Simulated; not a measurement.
# Calculated records

The energy per atom of Sb (A7 rhombohedral). Symmetry: R-3m, No. 166, trigonal system. Conventional cell: a = 4.293 Å, b = 4.293 Å, c = 10.964 Å, α = 90.00°, β = 90.00°, γ = 120.00°. Nearest to Sb lie 3 Sb at 2.91 Å. The calculation used plane-wave PAW DFT, LDA; relaxation of a reference phase for chemical potentials; PAW set soft_1, with cutoff 420 eV, 11×11×11 k-mesh, smearing width 0.05 eV, PAW set soft 1. The volume per atom, start and end is 30.20 and 29.16 Å³ and the cell vectors at the end, lengths are 4.416, 4.416, 4.416 Å. It took 1 run, 32 s in all on 2 threads of Arm Neoverse V2, shared host (the runs of this entry). The cell shrank by 3.4 % in volume. From the first step to the last the energy fell by 0.011 eV, across changes of basis, and the largest move was 0.033 Å (Sb1 and 1 other atom alike).

[Hosts, paths, dates, database ids (printed as entryN), source tags and the programs' standing remarks are cut or masked in the printed files.]
